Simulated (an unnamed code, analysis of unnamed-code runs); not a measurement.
## Charge state +2 of Al_i (7-fold void) in Al2ZnS4 (Fd-3m)

Aim: the structure, spin and electronic states of Al_i (7-fold void) in Al2ZnS4 (Fd-3m) with charge +2. The model is a cell of 56 host atoms with 1 Al put in.

Main program and level: unnamed code; plane-wave PAW DFT, PBEsol; relaxation and single points of a defect supercell at fixed charge in a uniform background.

### Step 1. The starting structure

The cell holds 57 atoms: 17 Al, 8 Zn and 32 S. Cell: a = 9.974 Å, b = 9.974 Å, c = 9.974 Å, α = 90.0°, β = 90.0°, γ = 90.0°. It derives from Al2ZnS4 (space group Fd-3m). Nearest the centre at fractional (0.491, 0.250, 0.250): Al57 at 0.00 Å, S25 at 2.17 Å, S33 at 2.17 Å, S47 at 2.17 Å, S43 at 2.17 Å, Al15 at 2.21 Å, Al11 at 2.21 Å, Zn17 at 2.40 Å. The cell carries charge +2.

Known beforehand: the electronic dielectric constant, 6.54, and the static one, 11.03, from a response run on this crystal (DFPT, PBEsol) at that run's own cell.

The cell's shortest repeat is 10.0 Å.

Spin is on, and the cell's moment is fixed at 1 μB.

### Step 2. Geometry, PBEsol

Random displacements of about 0.05 Å break the site symmetry at the start, so that the relaxation can reach a distorted minimum if there is one. Forces are taken at the zone centre alone. The cell holds 2 electrons fewer than the neutral one, with a uniform background that keeps it neutral on the whole. The electron count is odd, so at least one spin is unpaired; this run locks the moment at 1 μB.

Contents of qp2_M1.relax_smeared/input.yaml:

```yaml
crystal:
  lattice:
    - [9.97351626, 0.0, 0.0]
    - [0.0, 9.97351626, 0.0]
    - [0.0, 0.0, 9.97351626]
  atoms:
    - { symbol: Al, position: [0.375, 0.375, 0.625] }
    - { symbol: Al, position: [0.375, 0.875, 0.125] }
    - { symbol: Al, position: [0.875, 0.375, 0.125] }
    - { symbol: Al, position: [0.875, 0.875, 0.625] }
    - { symbol: Al, position: [0.375, 0.125, 0.875] }
    - { symbol: Al, position: [0.375, 0.625, 0.375] }
    - { symbol: Al, position: [0.875, 0.125, 0.375] }
    - { symbol: Al, position: [0.875, 0.625, 0.875] }
    - { symbol: Al, position: [0.125, 0.125, 0.625] }
    - { symbol: Al, position: [0.125, 0.625, 0.125] }
    - { symbol: Al, position: [0.625, 0.125, 0.125] }
    - { symbol: Al, position: [0.625, 0.625, 0.625] }
    - { symbol: Al, position: [0.125, 0.375, 0.875] }
    - { symbol: Al, position: [0.125, 0.875, 0.375] }
    - { symbol: Al, position: [0.625, 0.375, 0.375] }
    - { symbol: Al, position: [0.625, 0.875, 0.875] }
    - { symbol: Zn, position: [0.25, 0.25, 0.25] }
    - { symbol: Zn, position: [0.25, 0.75, 0.75] }
    - { symbol: Zn, position: [0.75, 0.25, 0.75] }
    - { symbol: Zn, position: [0.75, 0.75, 0.25] }
    - { symbol: Zn, position: [0.0, 0.0, 0.0] }
    - { symbol: Zn, position: [0.0, 0.5, 0.5] }
    - { symbol: Zn, position: [0.5, 0.0, 0.5] }
    - { symbol: Zn, position: [0.5, 0.5, 0.0] }
    - { symbol: S, position: [0.38407402, 0.11592598, 0.11592598] }
    - { symbol: S, position: [0.38407402, 0.61592598, 0.61592598] }
    - { symbol: S, position: [0.88407402, 0.11592598, 0.61592598] }
    - { symbol: S, position: [0.88407402, 0.61592598, 0.11592598] }
    - { symbol: S, position: [0.36592598, 0.36592598, 0.86592598] }
    - { symbol: S, position: [0.36592598, 0.86592598, 0.36592598] }
    - { symbol: S, position: [0.86592598, 0.36592598, 0.36592598] }
    - { symbol: S, position: [0.86592598, 0.86592598, 0.86592598] }
    - { symbol: S, position: [0.38407402, 0.38407402, 0.38407402] }
    - { symbol: S, position: [0.38407402, 0.88407402, 0.88407402] }
    - { symbol: S, position: [0.88407402, 0.38407402, 0.88407402] }
    - { symbol: S, position: [0.88407402, 0.88407402, 0.38407402] }
    - { symbol: S, position: [0.36592598, 0.13407402, 0.63407402] }
    - { symbol: S, position: [0.36592598, 0.63407402, 0.13407402] }
    - { symbol: S, position: [0.86592598, 0.13407402, 0.13407402] }
    - { symbol: S, position: [0.86592598, 0.63407402, 0.63407402] }
    - { symbol: S, position: [0.13407402, 0.36592598, 0.63407402] }
    - { symbol: S, position: [0.13407402, 0.86592598, 0.13407402] }
    - { symbol: S, position: [0.63407402, 0.36592598, 0.13407402] }
    - { symbol: S, position: [0.63407402, 0.86592598, 0.63407402] }
    - { symbol: S, position: [0.13407402, 0.13407402, 0.86592598] }
    - { symbol: S, position: [0.13407402, 0.63407402, 0.36592598] }
    - { symbol: S, position: [0.63407402, 0.13407402, 0.36592598] }
    - { symbol: S, position: [0.63407402, 0.63407402, 0.86592598] }
    - { symbol: S, position: [0.11592598, 0.38407402, 0.11592598] }
    - { symbol: S, position: [0.11592598, 0.88407402, 0.61592598] }
    - { symbol: S, position: [0.61592598, 0.38407402, 0.61592598] }
    - { symbol: S, position: [0.61592598, 0.88407402, 0.11592598] }
    - { symbol: S, position: [0.11592598, 0.11592598, 0.38407402] }
    - { symbol: S, position: [0.11592598, 0.61592598, 0.88407402] }
    - { symbol: S, position: [0.61592598, 0.11592598, 0.88407402] }
    - { symbol: S, position: [0.61592598, 0.61592598, 0.38407402] }
  supercell: [1, 1, 1]
  defects: [{ interstitial: { symbol: Al, position: [0.490625, 0.25, 0.25] } }]
total_charge: 2
basis:
  ecutwfc: 420
  xc_grid: 2
hamiltonian:
  xc: pbesol
  pseudopotentials: { kind: paw, paw: { folder: soft_1 }, xc_functional: pbe }
kpoints:
  mp_grid: { grid: [1, 1, 1] }
magnetization:
  spin_polarized: true
  initial_magnetization: 1
  spin_locking: { lock_magnetization: hard }
scf:
  occupations: { method: fermi_dirac, width: 0.01 }
  max_iter: 80
output:
  forces: true
  charged_corrections: { epsilon: 6.54, static_epsilon: 11.03 }
relax:
  f_tol: 0.01
  max_steps: 80
  random_displacement: { amplitude: 0.05, seed: 8544 }
checkpoint:
  write: "../qp2_M1.relax_smeared.run"
  compress: false
  write_wavefunctions: true
  write_every: 100000
```

On the command line:

```sh
> dft run input.yaml --threads 4 --pin off --max-ram 7536MiB --backend cpu --events-out ev --progress --plain --runs-dir out
```

Numbers of over 12 decimals in the logs are rounded to 6 here.

The program printed:

```text
[... repeated set-up lines and file paths are left out, and long positions are rounded to six places ...]
Engine: dft, aarch64-unknown-linux-gnu
Pseudopotentials: kind: paw
Pseudopotential: Al, paw, valence charge 3, recommended cutoff 420 eV (normal), soft_1/Al.paw
Pseudopotential: Zn, paw, valence charge 12, recommended cutoff 420 eV (normal), soft_1/Zn.paw
Pseudopotential: S, paw, valence charge 6, recommended cutoff 420 eV (normal), soft_1/S.paw
Functional definition: PBEsol
  exchange = pbesol_x
  correlation = pbesol_c
Crystal: 57 atoms, lattice volume = 992.076 Å³
Basis set: ecut = 420 eV, 19381 PW (Γ), exchange–correlation on 144×144×144 points (8 copies of the dense FFT grid, shifted against one another)
Bands: 226, of which v1, the nominal top of the filled ones, is band 169 counted from 1 (168 counted from 0)
Symmetry: 1 space group operations
k-points: 1
Non-local potential: Al, projectors of the file, l = 0: 2, l = 1: 2, l = 2: 1
Non-local potential: Zn, projectors of the file, l = 0: 2, l = 1: 2, l = 2: 3, l = 3: 1
Non-local potential: S, projectors of the file, l = 0: 2, l = 1: 2, l = 2: 1
PAW form: soft (Blöchl's): semilocal exchange-correlation on the pseudo side does not see the compensation charge
PAW frozen core: Al, regenerated for the run's functional, and the local potential with it (the file was generated under x = pbe(κ = 0.804, μ = 0.219515), c = pbe(β = 0.066725))
PAW frozen core: Zn, regenerated for the run's functional, and the local potential with it (the file was generated under x = pbe(κ = 0.804, μ = 0.219515), c = pbe(β = 0.066725))
PAW frozen core: S, regenerated for the run's functional, and the local potential with it (the file was generated under x = pbe(κ = 0.804, μ = 0.219515), c = pbe(β = 0.066725))
PAW one-centre angular grid: Al, 110 points (default); XC on 64 Gauss nodes
PAW one-centre angular grid: Zn, 590 points (default); XC on 64 Gauss nodes
PAW one-centre angular grid: S, 110 points (default); XC on 64 Gauss nodes
Initial density: superposition of atomic densities (chi_scale 0.1, normalization cell, long waves kept (reshape's long-wave potential 0.15 eV rms))
Starting moments: Σ|m| = 1 μB on 57 of 57 sites
Initial wavefunctions: pseudopotential atomic-orbital guess
Functional: x = pbesol(κ = 0.804, μ = 0.123457), c = pbesol(β = 0.046)
SCF iter   1: F=—  HF=-63557.403481 eV  |F-HF|=—  |Δ(HF+E_count)|=         —  Δρ=3.17e-2 (↑3.05e-2 ↓3.17e-2)  dr2=2.87e1  dr2_m=2.04e-2  M=1.000 μB ∫|m|=1.004 μB  β_m=0.30  ethr=3.10e-3  ⟨swp⟩=11.0  Hψ=2834  notcnv=0  defer=32
preconditioner: auto → Resta (q_TF=auto, 2.279 Å⁻¹)  ε∞=4.7  [insulator: Δε(μ)=0.098 eV  Ē_g=11.287 eV  σ=0.010 eV  W_gap=0.99  n_scr=202 (ndim 8)  ℏωp=21.6 eV  f_vac=0.000  D(μ)=1.48/eV (n_scr^D=0)  ε∞_Penn≈4.7]
spin=Collinear: Resta preconditioning applied to the charge; magnetization (m = ρ↑ − ρ↓) channel mixes plain (no charge-response kernel on spin).
SCF iter   2: F=—  HF=-63551.170431 eV  |F-HF|=—  |Δ(HF+E_count)|=    6.23e0  Δρ=1.72e-2 (↑1.65e-2 ↓1.72e-2)  dr2=1.01e1  dr2_m=1.07e-2  M=1.000 μB ∫|m|=1.009 μB  β_m=0.46  ethr=3.10e-3  ⟨swp⟩=2.5  Hψ=811  notcnv=0  defer=99
SCF iter   3: F=—  HF=-63548.069152 eV  |F-HF|=—  |Δ(HF+E_count)|=    3.10e0  Δρ=6.04e-3 (↑5.92e-3 ↓6.04e-3)  dr2=1.27e0  dr2_m=1.65e-3  M=1.000 μB ∫|m|=1.056 μB  β_m=0.53  ethr=3.01e-3  ⟨swp⟩=2.0  Hψ=594  notcnv=0  defer=99
SCF iter   4: F=—  HF=-63547.907290 eV  |F-HF|=—  |Δ(HF+E_count)|=   1.62e-1  Δρ=2.84e-3 (↑2.84e-3 ↓2.70e-3)  dr2=1.75e-1  dr2_m=2.72e-4  M=1.000 μB ∫|m|=1.087 μB  β_m=0.77  ethr=3.77e-4  ⟨swp⟩=2.5  Hψ=802  notcnv=0  defer=105
SCF iter   5: F=—  HF=-63547.939433 eV  |F-HF|=—  |Δ(HF+E_count)|=   3.21e-2  Δρ=7.24e-4 (↑7.24e-4 ↓6.38e-4)  dr2=1.29e-2  dr2_m=8.99e-5  M=1.000 μB ∫|m|=1.104 μB  β_m=0.72  ethr=5.18e-5  ⟨swp⟩=3.0  Hψ=634  notcnv=0  defer=105
SCF iter   6: F=—  HF=-63547.939527 eV  |F-HF|=—  |Δ(HF+E_count)|=   9.35e-5  Δρ=4.23e-4 (↑4.23e-4 ↓3.92e-4)  dr2=3.80e-3  dr2_m=1.20e-5  M=1.000 μB ∫|m|=1.106 μB  β_m=0.62  ethr=3.82e-6  ⟨swp⟩=2.0  Hψ=718  notcnv=0  defer=105
SCF iter   7: F=—  HF=-63547.938938 eV  |F-HF|=—  |Δ(HF+E_count)|=   5.88e-4  Δρ=1.60e-4 (↑1.60e-4 ↓1.40e-4)  dr2=7.64e-4  dr2_m=5.37e-6  M=1.000 μB ∫|m|=1.107 μB  β_m=0.81  ethr=1.13e-6  ⟨swp⟩=2.0  Hψ=629  notcnv=0  defer=105
SCF iter   8: F=—  HF=-63547.940165 eV  |F-HF|=—  |Δ(HF+E_count)|=   1.23e-3  Δρ=3.25e-5 (↑3.25e-5 ↓3.07e-5)  dr2=7.18e-5  dr2_m=2.64e-7  M=1.000 μB ∫|m|=1.107 μB  β_m=0.83  ethr=2.27e-7  ⟨swp⟩=2.0  Hψ=625  notcnv=0  defer=105
SCF iter   9: F=—  HF=-63547.940207 eV  |F-HF|=—  |Δ(HF+E_count)|=   4.16e-5  Δρ=2.67e-5 (↑2.67e-5 ↓2.10e-5)  dr2=1.28e-5  dr2_m=1.09e-7  M=1.000 μB ∫|m|=1.107 μB  β_m=0.92  ethr=2.13e-8  ⟨swp⟩=2.0  Hψ=681  notcnv=0  defer=105
SCF iter  10: F=—  HF=-63547.940212 eV  |F-HF|=—  |Δ(HF+E_count)|=   5.00e-6  Δρ=1.14e-5 (↑1.14e-5 ↓1.13e-5)  dr2=2.93e-6  dr2_m=4.01e-9  M=1.000 μB ∫|m|=1.107 μB  β_m=0.74  ethr=7.42e-10  ⟨swp⟩=5.0  Hψ=1497  notcnv=0
SCF iter  11: F=-63547.940210 eV  HF=-63547.940211 eV  |F-HF|=2.77e-7  |Δ(HF+E_count)|=   1.02e-6  Δρ=3.72e-6 (↑3.72e-6 ↓3.63e-6)  dr2=3.32e-7  dr2_m=1.57e-9  M=1.000 μB ∫|m|=1.107 μB  ethr=7.42e-10  ⟨swp⟩=5.0  Hψ=1290  notcnv=0
SCF 1 converged in 11 iterations: F = -63547.940210 eV  dr2 = 3.32e-7
  greatest PAW one-centre occupation: 0.985 electrons in one spin orbital (limit 2), on the Zn atom at site 16 (counted from 0), in its partial waves of l = 2
relax step   1: F+E_penalty+E_count = -63547.94021038 eV  Δ(F+E_penalty+E_count) = +0.000e0 eV  max|allowed force component| = 4.543e0 eV/Å  Δτ_max = 0.0000 Å  (11 SCF iters, dr2 threshold 2.50e-6 eV, accepted)
[... the SCF cycles and remarks between the steps are left out from here to the last step ...]
relax step   2: F+E_penalty+E_count = -63550.99818984 eV  Δ(F+E_penalty+E_count) = -3.058e0 eV  max|allowed force component| = 2.045e0 eV/Å  Δτ_max = 0.1946 Å  (7 SCF iters, dr2 threshold 1.00e-4 eV, accepted)
relax step   3: F+E_penalty+E_count = -63551.97690339 eV  Δ(F+E_penalty+E_count) = -9.787e-1 eV  max|allowed force component| = 6.913e-1 eV/Å  Δτ_max = 0.1758 Å  (6 SCF iters, dr2 threshold 1.00e-4 eV, accepted)
relax step   4: F+E_penalty+E_count = -63552.21042577 eV  Δ(F+E_penalty+E_count) = -2.335e-1 eV  max|allowed force component| = 2.843e-1 eV/Å  Δτ_max = 0.2000 Å  (6 SCF iters, dr2 threshold 5.46e-5 eV, accepted)
relax step   5: F+E_penalty+E_count = -63552.26718383 eV  Δ(F+E_penalty+E_count) = -5.676e-2 eV  max|allowed force component| = 2.360e-1 eV/Å  Δτ_max = 0.1606 Å  (7 SCF iters, dr2 threshold 9.23e-6 eV, accepted)
[...]
relax step  10: F+E_penalty+E_count = -63552.37671815 eV  Δ(F+E_penalty+E_count) = -1.826e-2 eV  max|allowed force component| = 1.132e-1 eV/Å  Δτ_max = 0.1012 Å  (7 SCF iters, dr2 threshold 6.39e-6 eV, accepted)
relax step  11: F+E_penalty+E_count = -63552.38355277 eV  Δ(F+E_penalty+E_count) = -6.835e-3 eV  max|allowed force component| = 6.695e-2 eV/Å  Δτ_max = 0.0268 Å  (6 SCF iters, dr2 threshold 4.14e-6 eV, accepted)
relax step  12: F+E_penalty+E_count = -63552.38121135 eV  Δ(F+E_penalty+E_count) = +2.341e-3 eV  max|allowed force component| = 1.305e-1 eV/Å  Δτ_max = 0.0817 Å  (7 SCF iters, dr2 threshold 1.57e-6 eV, rejected (line search))
relax step  13: F+E_penalty+E_count = -63552.39077182 eV  Δ(F+E_penalty+E_count) = -7.219e-3 eV  max|allowed force component| = 4.007e-2 eV/Å  Δτ_max = 0.0398 Å  (8 SCF iters, accepted)
relax step  14: F+E_penalty+E_count = -63552.39062174 eV  Δ(F+E_penalty+E_count) = +1.501e-4 eV  max|allowed force component| = 3.220e-2 eV/Å  Δτ_max = 0.0287 Å  (7 SCF iters, dr2 threshold 5.62e-7 eV, rejected (line search))
relax step  15: F+E_penalty+E_count = -63552.39168803 eV  Δ(F+E_penalty+E_count) = -9.162e-4 eV  max|allowed force component| = 1.241e-2 eV/Å  Δτ_max = 0.0139 Å  (7 SCF iters, accepted)
relax step  16: F+E_penalty+E_count = -63552.39163528 eV  Δ(F+E_penalty+E_count) = +5.275e-5 eV  max|allowed force component| = 3.305e-2 eV/Å  Δτ_max = 0.0053 Å  (6 SCF iters, rejected (line search))
SCF iter   1: F=—  HF=-63552.391240 eV  |F-HF|=—  |Δ(HF+E_count)|=         —  Δρ=7.86e-5 (↑7.81e-5 ↓7.86e-5)  dr2=1.74e-4  dr2_m=2.72e-6  M=1.000 μB ∫|m|=1.090 μB  β_m=0.30  ethr=5.89e-7  ⟨swp⟩=5.0  Hψ=1155  notcnv=0  defer=106
SCF iter   2: F=—  HF=-63552.391221 eV  |F-HF|=—  |Δ(HF+E_count)|=   1.85e-5  Δρ=5.69e-5 (↑5.64e-5 ↓5.69e-5)  dr2=8.56e-5  dr2_m=1.42e-6  M=1.000 μB ∫|m|=1.090 μB  β_m=0.65  ethr=5.16e-8  ⟨swp⟩=2.0  Hψ=625  notcnv=0  defer=106
SCF iter   3: F=—  HF=-63552.391796 eV  |F-HF|=—  |Δ(HF+E_count)|=   5.75e-4  Δρ=6.87e-6 (↑6.62e-6 ↓6.87e-6)  dr2=1.99e-6  dr2_m=1.60e-8  M=1.000 μB ∫|m|=1.090 μB  β_m=0.74  ethr=2.54e-8  ⟨swp⟩=2.5  Hψ=645  notcnv=0  defer=106
SCF iter   4: F=—  HF=-63552.391796 eV  |F-HF|=—  |Δ(HF+E_count)|=   1.85e-7  Δρ=5.03e-6 (↑5.03e-6 ↓5.03e-6)  dr2=5.88e-7  dr2_m=2.41e-9  M=1.000 μB ∫|m|=1.090 μB  β_m=0.68  ethr=5.91e-10  ⟨swp⟩=3.0  Hψ=683  notcnv=0  defer=106
SCF iter   5: F=—  HF=-63552.391796 eV  |F-HF|=—  |Δ(HF+E_count)|=   1.65e-7  Δρ=1.89e-6 (↑1.87e-6 ↓1.89e-6)  dr2=1.10e-7  dr2_m=2.16e-10  M=1.000 μB ∫|m|=1.090 μB  β_m=0.60  ethr=1.74e-10  ⟨swp⟩=2.0  Hψ=619  notcnv=0  defer=106
SCF iter   6: F=-63552.391796 eV  HF=-63552.391796 eV  |F-HF|=2.28e-9  |Δ(HF+E_count)|=   3.35e-8  Δρ=4.89e-7 (↑4.66e-7 ↓4.89e-7)  dr2=1.25e-8  dr2_m=7.84e-11  M=1.000 μB ∫|m|=1.090 μB  ethr=2.97e-11  ⟨swp⟩=4.0  Hψ=1266  notcnv=0
SCF 17 converged in 6 iterations: F = -63552.391796 eV  dr2 = 1.25e-8
relax step  17: F+E_penalty+E_count = -63552.39179606 eV  Δ(F+E_penalty+E_count) = -1.080e-4 eV  max|allowed force component| = 3.805e-3 eV/Å  Δτ_max = 0.0026 Å  (6 SCF iters, accepted)
NSCF: frozen V_eff on 1 k-points
the band table was solved once a step of the walk had ended and its energy, with any forces and stress, was formed, with the checks that follow a solve (2297 applications of the Hamiltonian). They found nothing against the state; [...]
SCF converged after 6 iterations
Stability checked in part: among states of this total moment the steps that led to this state did not find it unstable. No probe was made; neither looks for a lower state of another moment (fixed_total_moment; see scf.lower_state_search)
Magnetization: 1.0000 μB (169.0000 up, 168.0000 down)
Absolute magnetization: 1.0917 μB (∫|ρ↑−ρ↓|, with the PAW one-centre terms)
Spin contamination: 0.0024 ħ² per cell (⟨S²⟩ above its minimum at these occupations)
Per-site moments (μB) at R_I (Å): [(0.00184089, 0.981595), (0.00242155, 0.973141), (0.00254003, 0.964838), [... 54 left out ...]
Free energy (F): -63552.391796 eV
Harris-Foulkes:  -63552.391796 eV  (|F-HF|=2.28e-9)
Internal energy: -63552.391796 eV  (E = F + TS)
E sigma→0 (E₀):  -63552.391796 eV
Fermi energy:    8.066902 (↑ 8.181381, ↓ 7.356190) eV
--- Per-component energies (eV) ---
  E_band       = 358.252515
  E_kinetic    = 5017.633483
  E_local      = -22199.039962  (includes V_loc(G=0)·N_el)
  E_nonlocal   = 7823.852091
  E_hartree    = 8508.499091
  E_xc         = -4096.716562
  E_vxc        = -3583.307250  (∫ρ·V_xc dr)
  E_paw        = -41591.017968  (= ΣΔE_a)
  E_vpaw       = -3717.885056  (= ΣTr[D̂ρ^β])
  E_aug_tail   = -0.001970  (compensation charges beyond the density's cutoff)
  E_ewald      = -17024.286590
  E_core_change = 8.686591  (= ΣΔE_core)
  E_smearing   = -0.000000  (= −TS)
  E_closure    = -0.000000  (closes the sum)
  E_deformation_potential = 27.263364  (in the stress; not in F)
  Σ components = -63552.391796   (vs F -63552.391796, Δ=0.00e0)
--- Forces (eV/Å), atoms counted from 1 ---
  atom   1  Al     0.00024394    -0.00052128     0.00161963
  atom   2  Al    -0.00132172     0.00135532     0.00169632
  [... 8 atoms left out ...]
  atom  11  Al     0.00066371    -0.00136128     0.00006098
  [... 3 atoms left out ...]
  atom  15  Al    -0.00102536    -0.00155195    -0.00040404
  [... 1 atom left out ...]
  atom  17  Zn    -0.00212583    -0.00041683     0.00156289
  [... 5 atoms left out ...]
  atom  23  Zn     0.00045812     0.00093634    -0.00066695
  atom  24  Zn     0.00084566    -0.00062703     0.00092949
  atom  25  S     -0.00017086    -0.00045686    -0.00136012
  [... 7 atoms left out ...]
  atom  33  S      0.00080890     0.00318292     0.00048169
  [... 9 atoms left out ...]
  atom  43  S     -0.00066618     0.00038709    -0.00141138
  [... 3 atoms left out ...]
  atom  47  S      0.00194916    -0.00183308    -0.00059702
  [... 9 atoms left out ...]
  atom  57  Al     0.00047543     0.00056803    -0.00274687
  max |Σ_I F_I| component: 1.37e-5 eV/Å
--- Charged-cell corrections in eV (Makov–Payne, q = +2.000 e, ε = 11.030) ---
  F (periodic)     = -63552.391796  (uncorrected; the corrections below are reported, never added to it)
  E_corr1          = +0.742785  (monopole, q²α_M/2εL)
  F Makov-Payne    = -63551.649012  (F + E_corr1; no measured alignment; for a localised charge, not one spread in a band: unchecked)
  no potential alignment in this run, which stands beside a crystal: run the host's input off dft write-host-input, and read the two finished runs by dft place-levels (neither reads a slab, a wire or a sheet, whose cell leaves a vacuum)
--- Band table (eV) ---
  k-point 0 ↑: bands = ["-7.6007", "-6.8962", "-6.7898", "-6.7451", [... 218 left out ...] "13.6330", "13.6663", "13.7129", "13.7231"]
  k-point 0 ↓: bands = ["-7.5829", "-6.8726", "-6.7830", "-6.7379", [... 218 left out ...] "13.6647", "13.6822", "13.7311", "13.7448"]
--- Relaxed structure (17 steps of the walk, 13 accepted, 0 SCFs on fresh bases) ---
  F+E_penalty+E_count = -63552.39179606 eV   max|allowed force component| = 3.805e-3 eV/Å
  atoms:
    - { symbol: Al, position: [0.374518, 0.373238, 0.629008] }
    - { symbol: Al, position: [0.371744, 0.870875, 0.126059] }
    [... 8 atoms left out ...]
    - { symbol: Al, position: [0.670601, 0.092430, 0.092614] }
    [... 3 atoms left out ...]
    - { symbol: Al, position: [0.654867, 0.394725, 0.394945] }
    [... 1 atom left out ...]
    - { symbol: Zn, position: [0.213507, 0.252059, 0.252265] }
    [... 5 atoms left out ...]
    - { symbol: Zn, position: [0.495857, -0.003257, 0.509188] }
    - { symbol: Zn, position: [0.495859, 0.508876, -0.002920] }
    - { symbol: S, position: [0.350625, 0.115883, 0.116172] }
    [... 7 atoms left out ...]
    - { symbol: S, position: [0.379642, 0.374609, 0.374945] }
    [... 9 atoms left out ...]
    - { symbol: S, position: [0.635513, 0.387687, 0.142824] }
    [... 3 atoms left out ...]
    - { symbol: S, position: [0.635549, 0.142536, 0.388139] }
    [... 9 atoms left out ...]
    - { symbol: Al, position: [0.499428, 0.232280, 0.232753] }
```

Elapsed: 2.4 min, on 4 threads of Arm Neoverse V2, shared host; peak memory 1.6 GiB; 9.2 min of CPU time.

The steps of the relaxation:

| step | energy less that of the first step (eV) | largest force component (eV/Å) |
| --- | --- | --- |
| 1 | 0.0000 | 4.5428 |
| 2 | -3.0580 | 2.0454 |
| 3 | -4.0367 | 0.6913 |
| 4 | -4.2702 | 0.2843 |
| 5 | -4.3270 | 0.2360 |
| 6 | -4.2964 | 0.5557 |
| 7 | -4.3894 | 0.1126 |
| 8 | -4.3962 | 0.2471 |
| 9 | -4.4183 | 0.1406 |
| 10 | -4.4365 | 0.1132 |
| 11 | -4.4433 | 0.0669 |
| 12 | -4.4410 | 0.1305 |
| 13 | -4.4506 | 0.0401 |
| 14 | -4.4504 | 0.0322 |
| 15 | -4.4515 | 0.0124 |
| 16 | -4.4514 | 0.0330 |
| 17 | -4.4516 | 0.0038 |

Relaxation steps 6, 12, 14, 16 were tried and not accepted.

The atoms that moved most (Å, from the sites as typed, ahead of the random displacement, the mean shift of all atoms taken out):

| atom | dx | dy | dz | length |
| --- | --- | --- | --- | --- |
| Al11 | 0.450 | -0.324 | -0.325 | 0.642 |
| Al15 | 0.293 | 0.198 | 0.197 | 0.405 |
| Zn17 | -0.369 | 0.022 | 0.021 | 0.370 |
| S25 | -0.339 | 0.001 | 0.001 | 0.339 |
| Al57 | 0.083 | -0.176 | -0.174 | 0.260 |
| S47 | 0.010 | 0.086 | 0.220 | 0.236 |
| S43 | 0.009 | 0.218 | 0.086 | 0.235 |
| S39 | 0.195 | 0.023 | 0.023 | 0.197 |

The largest force component ends at 0.0038 eV/Å, within the tolerance of 0.01 eV/Å. The energy fell by 4.45 eV, counted from the randomly displaced start.

Neighbours of Al57 at the end:

| atom | distance (Å) |
| --- | --- |
| S25 | 2.214 |
| S47 | 2.246 |
| S43 | 2.247 |
| S33 | 2.335 |
| Al11 | 2.610 |
| Al15 | 2.765 |
| Zn17 | 2.865 |
| Zn23 | 3.622 |
| Zn24 | 3.624 |

[end of part 1 of 2]

[Logs are printed without paths, hosts, clocks, repeated set-up lines and the standing remarks that a program may print on its own settings, such as how far it seeks lower states.]

[Hosts, paths, dates, database ids (printed as entryN), source tags and the programs' standing remarks are cut or masked in the printed files.]

[A defect's name tells the site on which it was built; relaxed atoms can leave that site.]

[For some hosts the program warned that the k-mesh of the response run may be too coarse for force constants and the static dielectric constant; such warnings are not shown here.]
